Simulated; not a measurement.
## Magnetic state of hypothetical GdNiB2 from several starts

Does hypothetical GdNiB2 prefer parallel or opposed moments?

Method: PBE with U = 7.8 eV on Gd f; plane-wave spin-polarised DFT, collinear, default PAW files, relaxation of atoms and cell.

## (1) The structure

The structure is orthorhombic, space group Amm2 (No. 38). The conventional cell has a = 3.642 Å, b = 4.563 Å, c = 6.013 Å, α = 90.00°, β = 90.00°, γ = 90.00°. Nearest to Gd lie 8 B at 2.62 to 2.71 Å. Nearest to Ni lie 4 B at 1.95 to 1.99 Å. Nearest to B lie 1 B at 1.42 Å and 2 Ni at 1.95 to 1.99 Å and 4 Gd at 2.62 to 2.71 Å. invented: DyFeC2 (Amm2) with B for C, Gd for Dy, Ni for Fe. Farther neighbours are not listed.

As a file:

```cif
data_structure
_symmetry_space_group_name_H-M 'Amm2'
_symmetry_Int_Tables_number 38
_cell_length_a 3.6419
_cell_length_b 4.5634
_cell_length_c 6.0129
_cell_angle_alpha 90.000
_cell_angle_beta 90.000
_cell_angle_gamma 90.000
_cell_volume 99.93
loop_
_atom_site_label
_atom_site_type_symbol
_atom_site_symmetry_multiplicity
_atom_site_Wyckoff_symbol
_atom_site_fract_x
_atom_site_fract_y
_atom_site_fract_z
_atom_site_occupancy
Gd1 Gd 2 a 0.00000 0.50000 0.49167 1
Ni1 Ni 2 b 0.50000 0.50000 0.89185 1
B1 B 4 e 0.50000 0.34449 0.20074 1
```

## (2) Coarse relaxation

Cell and atoms are relaxed together, until forces and stress fall under their thresholds.

Input file input.yaml:

```yaml
crystal:
  lattice:
    - [3.641945, 0.0, 0.0]
    - [0.0, 2.281676, 3.006462]
    - [0.0, -2.281676, 3.006462]
  atoms:
    - { symbol: Gd, position: [0.0, 0.99166946, 0.99166946], spin: 7.0 }
    - { symbol: Ni, position: [0.5, 0.39185311, 0.39185311], spin: 1.0 }
    - { symbol: B, position: [0.5, 0.54522432, 0.85625061] }
    - { symbol: B, position: [0.5, 0.85625061, 0.54522432] }
magnetization:
  spin_polarized: true
kpoints:
  mp_grid: { grid: [8, 8, 8] }
hamiltonian:
  xc: pbe
  hubbard: { sites: [{ species: Gd, l: f, u_eff: 7.8 }] }
scf:
  occupations: { method: fermi_dirac, width: 0.15 }
  lower_state_search: "off"
relax:
  adjacent_minimum: "off"
  f_tol: 0.05
  max_steps: 40
  cell: { stress_tol: 0.5 }
```

Run with:

```console
$ dft run input.yaml --threads 2 --pin off --max-ram 5120MiB --backend cpu --events-out ev --progress --plain --runs-dir out
```

Numbers of over 12 decimals in the logs are rounded to 6 here.

The log of the run:

```text
Gd: projections on atomic orbitals take those of the free atom [Kr 4d10] 4f7 5s2 5p6 5d1 6s2, of charge +0.00 (hamiltonian.pseudopotentials.projection_atoms); the dataset's partial waves leave at most 2.5e-4 of an orbital's norm unspanned inside its sphere
Ni: projections on atomic orbitals take those of the free atom [Ne] 3s2 3p6 3d8 4s2, of charge +0.00 (hamiltonian.pseudopotentials.projection_atoms); the dataset's partial waves leave at most 1.6e-6 of an orbital's norm unspanned inside its sphere
B: projections on atomic orbitals take those of the free atom [He] 2s2 2p1, of charge +0.00 (hamiltonian.pseudopotentials.projection_atoms); the dataset's partial waves leave at most 3.0e-9 of an orbital's norm unspanned inside its sphere
Engine: dft, aarch64-unknown-linux-gnu
Pseudopotentials: kind: paw
Pseudopotential: Gd, paw, valence charge 18, recommended cutoff 420 eV (normal), Gd.paw
Pseudopotential: Ni, paw, valence charge 18, recommended cutoff 420 eV (normal), Ni.paw
Pseudopotential: B, paw, valence charge 3, recommended cutoff 420 eV (normal), B.paw
Functional definition: PBE
  parameter kappa = 0.804
  parameter beta = 0.066725
  exchange = pbe_x(kappa = kappa, mu = beta*pi^2/3)
  correlation = pbe_c(beta = beta)
Crystal: 4 atoms, lattice volume = 49.966 Å³
Basis set: ecut = 420 eV, 977 PW (Γ), exchange–correlation on 50×54×54 points (8 copies of the dense FFT grid, shifted against one another)
Bands: 30, of which v1, the nominal top of the filled ones, is band 21 counted from 1 (20 counted from 0)
Symmetry: 4 space group operations
Space group: Amm2 (ITA 38), of the structure as read, at distance tolerance 3.7e-5 Å
Magnetic group: BNS 38.187 (UNI 285), of the structure as read, at distance tolerance 3.7e-5 Å
k-points: 105 of 512 (time reversal used)
Non-local potential: Gd, projectors of the file, l = 0: 3, l = 1: 2, l = 2: 2, l = 3: 3
Non-local potential: Ni, projectors of the file, l = 0: 3, l = 1: 2, l = 2: 3, l = 3: 1
Non-local potential: B, projectors of the file, l = 0: 2, l = 1: 2, l = 2: 1
PAW form: soft (Blöchl's): semilocal exchange-correlation on the pseudo side does not see the compensation charge
PAW one-centre angular grid: Gd, 590 points (default); XC on 64 Gauss nodes
PAW one-centre angular grid: Ni, 590 points (default); XC on 64 Gauss nodes
PAW one-centre angular grid: B, 110 points (default); XC on 64 Gauss nodes
Initial density: superposition of atomic densities (chi_scale 0.1, normalization cell, long waves kept (reshape's long-wave potential 0.00 eV rms))
Starting moments: Σ|m| = 8 μB on 2 of 4 sites
Initial wavefunctions: pseudopotential atomic-orbital guess
Functional: x = pbe(κ = 0.804, μ = 0.219515), c = pbe(β = 0.066725)
SCF iter   1: F=—  HF=-15486.839862 eV  |F-HF|=—  |Δ(HF+E_count)|=         —  Δρ=2.91e-1 (↑2.59e-1 ↓2.91e-1)  dr2=4.97e1  dr2_m=2.16e1  M=8.116 μB ∫|m|=8.253 μB  β_m=0.30  ethr=3.10e-3  ⟨swp⟩=5.3  Hψ=23584  notcnv=0
preconditioner: auto → Kerker (q_TF=auto, 2.650 Å⁻¹)  [metal: Δε(μ)=0.005 eV  Ē_g=11.680 eV  σ=0.150 eV  W_gap=0.01  n_scr=16 (ndim 8)  ℏωp=29.7 eV  f_vac=0.000  D(μ)=2.66/eV (n_scr^D=22)]
spin=Collinear: Kerker preconditioning applied to the charge; magnetization (m = ρ↑ − ρ↓) channel mixes plain (no charge-response kernel on spin).
SCF iter   2: F=—  HF=-15485.850836 eV  |F-HF|=—  |Δ(HF+E_count)|=   9.89e-1  Δρ=2.42e-1 (↑1.60e-1 ↓2.42e-1)  dr2=2.10e1  dr2_m=1.25e1  M=7.366 μB ∫|m|=7.382 μB  β_m=0.30  ethr=3.10e-3  ⟨swp⟩=4.0  Hψ=19159  notcnv=0  defer=150
SCF iter   3: F=—  HF=-15484.059217 eV  |F-HF|=—  |Δ(HF+E_count)|=    1.79e0  Δρ=1.31e-1 (↑1.08e-1 ↓1.31e-1)  dr2=3.09e0  dr2_m=6.14e0  M=7.485 μB ∫|m|=7.524 μB  β_m=0.30  ethr=3.10e-3  ⟨swp⟩=3.3  Hψ=15637  notcnv=0  defer=147
[...]
SCF 1 converged in 16 iterations: F = -15484.150474 eV  dr2 = 4.59e-9
[...]
relax step   1: F+E_penalty+E_count = -15484.15047438 eV  Δ(F+E_penalty+E_count) = +0.000e0 eV  max|allowed force component| = 5.346e0 eV/Å  Δτ_max = 0.0000 Å  P = +23.331 GPa  Ω = 49.966 Å³  (16 SCF iters, dr2 threshold 1.00e-7 eV, accepted)
[...]
relax step   2: F+E_penalty+E_count = -15484.75203314 eV  Δ(F+E_penalty+E_count) = -6.016e-1 eV  max|allowed force component| = 2.371e0 eV/Å  Δτ_max = 0.0317 Å  P = +6.625 GPa  Ω = 54.398 Å³  energy of the carried Pulay correction = -3.577e-3 eV  (10 SCF iters, dr2 threshold 4.00e-7 eV, accepted)
[...]
relax step   4: F+E_penalty+E_count = -15484.89591428 eV  Δ(F+E_penalty+E_count) = -1.615e-2 eV  max|allowed force component| = 1.402e-1 eV/Å  Δτ_max = 0.0193 Å  P = -0.142 GPa  Ω = 56.313 Å³  energy of the carried Pulay correction = -5.030e-3 eV  (9 SCF iters, dr2 threshold 4.00e-7 eV, accepted)
[...]
relax step   6: F+E_penalty+E_count = -15484.90750812 eV  Δ(F+E_penalty+E_count) = -1.078e-2 eV  max|allowed force component| = 1.901e-2 eV/Å  Δτ_max = 0.0000 Å  P = +0.388 GPa  Ω = 56.201 Å³  stress off target by 4.37e-1 GPa  SCF on the basis re-selected at this cell (its energy is not comparable with the rows above)  (8 SCF iters)
basis re-selected at this cell: Δ(F+E_penalty+E_count) = -1.078e-2 eV, ΔP = +0.307 GPa vs the last step (what re-selecting the basis moved, of the pressure what is left beyond the Pulay correction that the steps carried, after the strain that the cell walked since its last selection, with what the two solves' SCF thresholds leave and, on support functions, any second-order correction that the steps lacked; it is no measure of the basis error at this ecutwfc). The dense FFT grid was sized anew with the basis: this SCF ran on 27×27×27 points, the steps before it on 25×27×27, so part of this shift can come from that change (see relax.cell in the input reference). [rest of the remark cut]
SCF converged after 8 iterations
Magnetization: 7.2387 μB (24.6194 up, 17.3806 down)
Absolute magnetization: 7.3045 μB (∫|ρ↑−ρ↓|, with the PAW one-centre terms)
Spin contamination: 0.1050 ħ² per cell (⟨S²⟩ above its minimum at these occupations)
Per-site moments (μB) at R_I (Å): [(7.029315, 1.131702), (0.016913, 0.805125), (-0.00512165, 0.668465), (-0.00512165, 0.668465)]
Free energy (F): -15484.907508 eV
Harris-Foulkes:  -15484.907508 eV  (|F-HF|=3.13e-10)
Internal energy: -15484.743009 eV  (E = F + TS)
E sigma→0 (E₀):  -15484.825259 eV
Entropy (-TS):   -0.164499 eV (-41.125 meV/atom)
Fermi energy:    12.677401 eV
--- Per-component energies (eV) ---
  E_band       = -390.531089
  E_kinetic    = 781.870556
  E_local      = -6536.571662  (includes V_loc(G=0)·N_el)
  E_nonlocal   = 938.273397
  E_hartree    = 2758.777582
  E_xc         = -383.973905
  E_vxc        = -440.607632  (∫ρ·V_xc dr)
  E_hubbard    = 0.092865  (on-site DFT+U / exact-exchange correction)
  E_vhub       = -27.164940  (the Hubbard potential's part of the band-sum identity)
  E_paw        = -8229.707153  (= ΣΔE_a)
  E_vpaw       = -623.887734  (= ΣTr[D̂ρ^β])
  E_aug_tail   = 0.000534  (compensation charges beyond the density's cutoff)
  E_ewald      = -4813.505224
  E_smearing   = -0.164499  (= −TS)
  E_closure    = -0.000000  (closes the sum)
  Σ components = -15484.907508   (vs F -15484.907508, Δ=0.00e0)
--- Forces (eV/Å), atoms counted from 1 ---
  atom   1  Gd    -0.00000000     0.00000000    -0.01060339
  atom   2  Ni    -0.00000000    -0.00000000    -0.01901027
  atom   3  B     -0.00000000    -0.00096901     0.01480736
  atom   4  B      0.00000000     0.00096901     0.01480736
  max |Σ_I F_I| component: 1.07e-6 eV/Å
--- Stress (GPa, compression-positive) ---
        0.395491      -0.000000      -0.000000
       -0.000000       0.436634      -0.000000
       -0.000000      -0.000000       0.332988
  P = ⅓ Tr σ = 0.3884 GPa (3.884 kbar)
Occupation matrices written to <dir>
--- Relaxed structure (5 steps of the walk, 5 accepted, 1 SCFs on fresh bases) ---
  F+E_penalty+E_count = -15484.90750812 eV   max|allowed force component| = 1.901e-2 eV/Å   (the final SCF, on the basis selected at the relaxed cell)
  cell:  # Å, volume = 56.2008 Å³
    - [3.882234, 0.0, 0.0]
    - [0.0, 2.413972, 2.998463]
    - [0.0, -2.413972, 2.998463]
  atoms:
    - { symbol: Gd, position: [0.0, 0.995155, 0.995155] }
    - { symbol: Ni, position: [0.5, 0.386958, 0.386958] }
    - { symbol: B, position: [0.5, 0.533615, 0.869270] }
    - { symbol: B, position: [0.5, 0.869270, 0.533615] }
```

Wall time 2 min (2 threads of Arm Neoverse V2, shared host); peak memory 0.74 GiB.

Relaxation path:

```
step  energy less that of the first step (eV)  largest force component (eV/Å)  pressure (GPa)  volume (Å³)
   1                                   0.0000                          5.3464           23.33        49.97
   2                                  -0.6016                          2.3710            6.63        54.40
   3                                  -0.7293                          0.6757            1.04        55.93
   4                                  -0.7454                          0.1402           -0.14        56.31
   5                                  -0.7463                          0.0175            0.08        56.20
  6*                                  -0.7570                          0.0190            0.39        56.20
```

Relaxation steps marked * repeat the geometry before them on a plane-wave basis chosen anew for their cell, so energy and pressure can jump there.

The run keeps the 4 symmetry operations that it works with, so distortions that break them were not tested.

```
conventional cell, symmetrised  before  after   change
                         a (Å)   3.642  3.882   +6.6 %
                         b (Å)   4.563  4.828   +5.8 %
                         c (Å)   6.013  5.997   -0.3 %
              volume (Å³/atom)   12.49  14.05  +12.5 %
```

The atoms that moved most (Å, as changes of fractional coordinates times the final cell):

```
atom     dx      dy      dz  length
  B4  0.000   0.059   0.004   0.060
  B3  0.000  -0.059   0.004   0.060
 Ni2  0.000   0.000  -0.029   0.029
 Gd1  0.000   0.000   0.021   0.021
```

Final coordinates:

```cif
data_structure
_symmetry_space_group_name_H-M 'P 1'
_symmetry_Int_Tables_number 1
_cell_length_a 3.8822
_cell_length_b 3.8494
_cell_length_c 3.8494
_cell_angle_alpha 77.673
_cell_angle_beta 90.000
_cell_angle_gamma 90.000
_cell_volume 56.20
loop_
_atom_site_label
_atom_site_type_symbol
_atom_site_fract_x
_atom_site_fract_y
_atom_site_fract_z
_atom_site_occupancy
Gd1 Gd 0.00000 0.99516 0.99516 1
Ni2 Ni 0.50000 0.38696 0.38696 1
B3 B 0.50000 0.53361 0.86927 1
B4 B 0.50000 0.86927 0.53361 1
```

The relaxation ends with a largest force component of 0.019 eV/Å and a pressure of 0.39 GPa.

## (3) Relaxation

This relaxation starts from the cell in which the run before ended, with a plane-wave basis chosen for that cell.

input.yaml, the sections that differ from step 2:

```yaml
crystal:
  lattice:
    - [3.88223351, 0.0, 0.0]
    - [0.0, 2.41397168, 2.99846303]
    - [0.0, -2.41397168, 2.99846303]
  atoms:
    - { symbol: Gd, position: [0.0, 0.99515529, 0.99515529], spin: 7.0 }
    - { symbol: Ni, position: [0.5, 0.38695775, 0.38695775], spin: 1.0 }
    - { symbol: B, position: [0.5, 0.53361483, 0.86926963] }
    - { symbol: B, position: [0.5, 0.86926963, 0.53361483] }
kpoints:
  mp_grid: { grid: [12, 12, 12] }
relax:
  adjacent_minimum: "off"
  f_tol: 0.01
  max_steps: 60
  cell: {}
# magnetization, hamiltonian, scf: as in step 2
```

The log of the run:

```text
[...]
Crystal: 4 atoms, lattice volume = 56.201 Å³
Basis set: ecut = 420 eV, 1099 PW (Γ), exchange–correlation on 54×54×54 points (8 copies of the dense FFT grid, shifted against one another)
Bands: 30, of which v1, the nominal top of the filled ones, is band 21 counted from 1 (20 counted from 0)
Symmetry: 4 space group operations
[...]
k-points: 301 of 1728 (time reversal used)
[...]
Starting moments: Σ|m| = 8 μB on 2 of 4 sites
[...]
SCF iter   1: F=—  HF=-15485.890744 eV  |F-HF|=—  |Δ(HF+E_count)|=         —  Δρ=2.67e-1 (↑2.40e-1 ↓2.67e-1)  dr2=4.14e1  dr2_m=2.18e1  M=8.128 μB ∫|m|=8.274 μB  β_m=0.30  ethr=3.10e-3  ⟨swp⟩=5.5  Hψ=66975  notcnv=0
[...]
SCF iter  16: F=-15484.907952 eV  HF=-15484.907952 eV  |F-HF|=9.56e-9  |Δ(HF+E_count)|=   2.70e-8  Δρ=3.82e-6 (↑3.28e-6 ↓3.82e-6)  dr2=1.95e-8  dr2_m=3.21e-9  M=7.239 μB ∫|m|=7.301 μB  ethr=2.38e-10  ⟨swp⟩=4.5  Hψ=59258  notcnv=0
SCF 1 converged in 16 iterations: F = -15484.907952 eV  dr2 = 1.95e-8
[...]
relax step   1: F+E_penalty+E_count = -15484.90795227 eV  Δ(F+E_penalty+E_count) = +0.000e0 eV  max|allowed force component| = 1.922e-2 eV/Å  Δτ_max = 0.0000 Å  P = +0.382 GPa  Ω = 56.201 Å³  (16 SCF iters, dr2 threshold 1.00e-7 eV, accepted)
[...]
relax step   2: F+E_penalty+E_count = -15484.90740950 eV  Δ(F+E_penalty+E_count) = +5.428e-4 eV  max|allowed force component| = 3.484e-2 eV/Å  Δτ_max = 0.0053 Å  P = -0.338 GPa  Ω = 56.580 Å³  energy of the carried Pulay correction = -2.890e-4 eV  (8 SCF iters, dr2 threshold 4.00e-7 eV, rejected (line search))
[...]
relax step   4: F+E_penalty+E_count = -15484.90808597 eV  Δ(F+E_penalty+E_count) = -5.955e-6 eV  max|allowed force component| = 1.008e-2 eV/Å  Δτ_max = 0.0005 Å  P = +0.004 GPa  Ω = 56.381 Å³  energy of the carried Pulay correction = -1.374e-4 eV  (6 SCF iters, dr2 threshold 2.01e-8 eV, accepted)
[...]
relax step   6: F+E_penalty+E_count = -15484.90822617 eV  Δ(F+E_penalty+E_count) = -1.349e-4 eV  max|allowed force component| = 1.979e-3 eV/Å  Δτ_max = 0.0000 Å  P = +0.011 GPa  Ω = 56.380 Å³  stress off target by 2.47e-2 GPa  SCF on the basis re-selected at this cell (its energy is not comparable with the rows above)  (6 SCF iters)
[...]
SCF converged after 6 iterations
Magnetization: 7.2387 μB (24.6193 up, 17.3807 down)
Absolute magnetization: 7.3052 μB (∫|ρ↑−ρ↓|, with the PAW one-centre terms)
[...]
Per-site moments (μB) at R_I (Å): [(7.029747, 1.132086), (0.016951, 0.805321), (-0.00524246, 0.668752), (-0.00524246, 0.668752)]
Free energy (F): -15484.908226 eV
[...]
Internal energy: -15484.744909 eV  (E = F + TS)
E sigma→0 (E₀):  -15484.826568 eV
Entropy (-TS):   -0.163317 eV (-40.829 meV/atom)
Fermi energy:    12.631610 eV
[...]
--- Forces (eV/Å), atoms counted from 1 ---
  atom   1  Gd     0.00000000     0.00000000    -0.00010486
  atom   2  Ni    -0.00000000    -0.00000000     0.00197916
  atom   3  B     -0.00000000    -0.00093846    -0.00093692
  atom   4  B      0.00000000     0.00093846    -0.00093692
  max |Σ_I F_I| component: 4.66e-7 eV/Å
--- Stress (GPa, compression-positive) ---
       -0.005814      -0.000000      -0.000000
       -0.000000       0.024712      -0.000000
       -0.000000      -0.000000       0.014709
  P = ⅓ Tr σ = 0.0112 GPa (0.112 kbar)
Occupation matrices written to <dir>
--- Relaxed structure (5 steps of the walk, 4 accepted, 1 SCFs on fresh bases) ---
[...]
cell:  # Å, volume = 56.3797 Å³
    - [3.889818, 0, 1.230903347010441e-18]
    - [9.506945344753554e-19, 2.417053, 2.998314]
    - [9.506945344753523e-19, -2.417053, 2.998314]
  atoms:
    - { symbol: Gd, position: [0, 0.994932, 0.994932] }
    - { symbol: Ni, position: [0.5, 0.386692, 0.386692] }
    - { symbol: B, position: [0.5, 0.534002, 0.869372] }
    - { symbol: B, position: [0.5, 0.869372, 0.534002] }
```

The job ended after 5.5 min (2 threads; peak memory 1.4 GiB; 11 min of CPU time).

Relaxation path:

```
step  energy less that of the first step (eV)  largest force component (eV/Å)  pressure (GPa)  volume (Å³)
   1                                   0.0000                          0.0192            0.38        56.20
   2                                   0.0005                          0.0348           -0.34        56.58
   3                                  -0.0001                          0.0179            0.04        56.37
   4                                  -0.0001                          0.0101            0.00        56.38
   5                                  -0.0001                          0.0020            0.01        56.38
  6*                                  -0.0003                          0.0020            0.01        56.38
```

Relaxation steps marked * repeat the geometry before them on a plane-wave basis chosen anew for their cell, so energy and pressure can jump there. Relaxation step 2 was tried and not accepted.

Forces are held to the 4 operations that the run works with; a distortion that breaks them can't arise in this run.

```
conventional cell, symmetrised  before  after  change
                         a (Å)   3.882  3.890  +0.2 %
                         b (Å)   4.828  4.834  +0.1 %
                         c (Å)   5.997  5.997  -0.0 %
              volume (Å³/atom)   14.05  14.09  +0.3 %
```

## (4) Run 1 (ferro ++)

The first start has every moment pointing the same way.

input.yaml, the sections that differ from step 3:

```yaml
crystal:
  lattice:
    - [3.88981804, 0.0, 0.0]
    - [0.0, 2.41705317, 2.99831381]
    - [0.0, -2.41705317, 2.99831381]
  atoms:
    - { symbol: Gd, position: [0.0, 0.99493183, 0.99493183], spin: 7.0 }
    - { symbol: Ni, position: [0.5, 0.38669205, 0.38669205], spin: 1.0 }
    - { symbol: B, position: [0.5, 0.53400151, 0.86937211] }
    - { symbol: B, position: [0.5, 0.86937211, 0.53400151] }
checkpoint:
  write: ground.run
  compress: false
  write_wavefunctions: false
  write_every: 100000
# magnetization, kpoints, hamiltonian, scf: as in step 3
# relax: removed
```

The log of the run:

```text
[...]
Crystal: 4 atoms, lattice volume = 56.380 Å³
Basis set: ecut = 420 eV, 1111 PW (Γ)
Bands: 30, of which v1, the nominal top of the filled ones, is band 21 counted from 1 (20 counted from 0)
Symmetry: 4 space group operations
[...]
k-points: 301 of 1728 (time reversal used)
[...]
Starting moments: Σ|m| = 8 μB on 2 of 4 sites
[...]
SCF iter   1: F=—  HF=-15485.877320 eV  |F-HF|=—  |Δ(HF+E_count)|=         —  Δρ=2.67e-1 (↑2.39e-1 ↓2.67e-1)  dr2=4.13e1  dr2_m=2.18e1  M=8.129 μB ∫|m|=8.276 μB  β_m=0.30  ethr=3.10e-3  ⟨swp⟩=5.5  Hψ=66967  notcnv=0
[...]
SCF iter  16: F=-15484.908235 eV  HF=-15484.908235 eV  |F-HF|=7.63e-9  |Δ(HF+E_count)|=   2.77e-8  Δρ=3.29e-6 (↑3.27e-6 ↓3.29e-6)  dr2=1.82e-8  dr2_m=2.85e-9  M=7.239 μB ∫|m|=7.302 μB  ethr=2.38e-10  ⟨swp⟩=3.0  Hψ=43054  notcnv=0
SCF 1 converged in 16 iterations: F = -15484.908235 eV  dr2 = 1.82e-8
[...]
SCF converged after 16 iterations
Magnetization: 7.2387 μB (24.6193 up, 17.3807 down)
Absolute magnetization: 7.3052 μB (∫|ρ↑−ρ↓|, with the PAW one-centre terms)
[...]
Per-site moments (μB) at R_I (Å): [(7.029738, 1.132086), (0.016981, 0.805321), (-0.00523646, 0.668752), (-0.00523646, 0.668752)]
Free energy (F): -15484.908235 eV
[...]
Internal energy: -15484.744917 eV  (E = F + TS)
E sigma→0 (E₀):  -15484.826576 eV
Entropy (-TS):   -0.163318 eV (-40.829 meV/atom)
Fermi energy:    12.631590 eV
[...]
Occupation matrices written to <dir>
```

Elapsed: 86 s, on 2 threads; peak memory 1.2 GiB; 2.7 min of CPU time.

Site moment by atom:

```
atom  site moment (μB)
 Gd1              7.03
 Ni2              0.02
  B3             -0.01
  B4             -0.01
```

The run ends ferromagnetic, with moments up to 7.03 μB; some typed moments fell under 0.15 μB.

(Part 1 of 2 ends here.)

[Logs and program files are shortened in this print: banners, set-up blocks, solver, clock and traceback lines can be left out without a mark of their own.]

[Logs are printed without paths, hosts, clocks, repeated set-up lines and the standing remarks that a program may print on its own settings, such as how far it seeks lower states.]

[Hosts, paths, dates, database ids (printed as entryN), source tags and the programs' standing remarks are cut or masked in the printed files.]

[Where a cell is said to come from a database of computed structures, the database is the Materials Project.]
